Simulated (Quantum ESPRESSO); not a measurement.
Records of electronic-structure calculations.

```
! title: NaF (Villiaumite): phonons by linear response
! method: DFT LDA, scalar-relativistic, plane waves, PseudoDojo norm-conserving pseudopotentials
! program: Quantum ESPRESSO 7.5
! settings of one run: cutoff 97 Ry, 8×8×8 k-mesh, fixed occupations, response threshold 1.00e-18, field response on, 4×4×4 q-mesh
! notes: These are harmonic frequencies at zero temperature: anharmonic shifts and linewidths and thermal expansion are left out.
! space group after relaxation: Fm-3m
! volume per atom: 11.4 Å³
! gap on the k-mesh: 6.48 eV
! highest optical zone-centre mode (no LO-TO term): 276.1 cm⁻¹
! highest mode moved by the LO-TO term: 428.2 cm⁻¹
! mean high-frequency dielectric constant: 1.93
! largest Born charge in size (third of the trace): 0.999 e
! mean static dielectric constant: 4.64
! q mesh: 4×4×4
! lowest mode on the q mesh (acoustic ones at the zone centre apart): 102.5 cm⁻¹
! zero-point energy per atom: 44.7 meV
! heat capacity at 300 K: 22.2 J/(mol atoms K)
! vibrational entropy at 300 K: 24.1 J/(mol atoms K)
! imaginary modes on the q mesh: none
CELL_PARAMETERS angstrom
-2.25106 0.00000 2.25106
0.00000 2.25106 2.25106
-2.25106 2.25106 0.00000
ATOMIC_POSITIONS crystal
Na 0.00000 0.00000 0.00000
F 0.50000 0.50000 0.50000
```

Measured cost of this study's runs, whether or not they are used above (LDA, NaF, 2 atoms), on shared hosts:

| program | run | k-mesh | cutoff | q-mesh | hardware | runs | wall time |
| --- | --- | --- | --- | --- | --- | --- | --- |
| Quantum ESPRESSO's pw.x | SCF | 6×6×6 | 97 Ry | – | 4 MPI ranks of Intel Xeon at 2.50GHz (Skylake/Cascade Lake) | 1 | 5.8 s |
| Quantum ESPRESSO's pw.x | cell relaxation | 8×8×8 | 116 Ry | – | 4 MPI ranks of Intel Xeon at 2.50GHz (Skylake/Cascade Lake) | 1 | 82 s |
| Quantum ESPRESSO's pw.x | SCF | 8×8×8 | 97 Ry | – | 4 MPI ranks of Intel Xeon at 2.50GHz (Skylake/Cascade Lake) | 3 | 9.7 to 10 s each |
| Quantum ESPRESSO's ph.x | phonons by linear response | 8×8×8 | 97 Ry | 4×4×4 | 4 MPI ranks of Intel Xeon at 2.50GHz (Skylake/Cascade Lake) | 1 | 48 min |
| Quantum ESPRESSO's q2r.x | real-space force constants | 8×8×8 | 97 Ry | 4×4×4 | 1 thread of Intel Xeon at 2.50GHz (Skylake/Cascade Lake) | 1 | 0.84 s |
| Quantum ESPRESSO's matdyn.x | phonon dispersion | 8×8×8 | 97 Ry | 4×4×4 | 1 thread of Intel Xeon at 2.50GHz (Skylake/Cascade Lake) | 3 | 0.76 to 0.81 s each |
| Quantum ESPRESSO's matdyn.x | phonon density of states | 8×8×8 | 97 Ry | 4×4×4 | 1 thread of Intel Xeon at 2.50GHz (Skylake/Cascade Lake) | 1 | 12 s |
| Quantum ESPRESSO's dynmat.x | zone-centre modes, IR and Raman | 8×8×8 | 97 Ry | – | 1 thread of Intel Xeon at 2.50GHz (Skylake/Cascade Lake) | 3 | 0.71 to 0.84 s each |
| Quantum ESPRESSO's dynmat.x | zone-centre modes, IR and Raman (altered settings) | 8×8×8 | 97 Ry | – | 1 thread of Intel Xeon at 2.50GHz (Skylake/Cascade Lake) | 1 | 0.8 s |
| Quantum ESPRESSO's ph.x | phonons by linear response | 8×8×8 | 97 Ry | – | 4 MPI ranks of Intel Xeon at 2.50GHz (Skylake/Cascade Lake) | 2 | 2.2 to 2.4 min each |

Each time is that of one step. Some steps read the files of earlier runs, which need not all be listed here.

[Host names and launcher messages were left out of these logs when they were recorded.]

[Logs are printed without paths, hosts, clocks, repeated set-up lines and the standing remarks that a program may print on its own settings, such as how far it seeks lower states.]

[Hosts, paths, dates, database ids (printed as entryN), source tags and the programs' standing remarks are cut or masked in the printed files.]
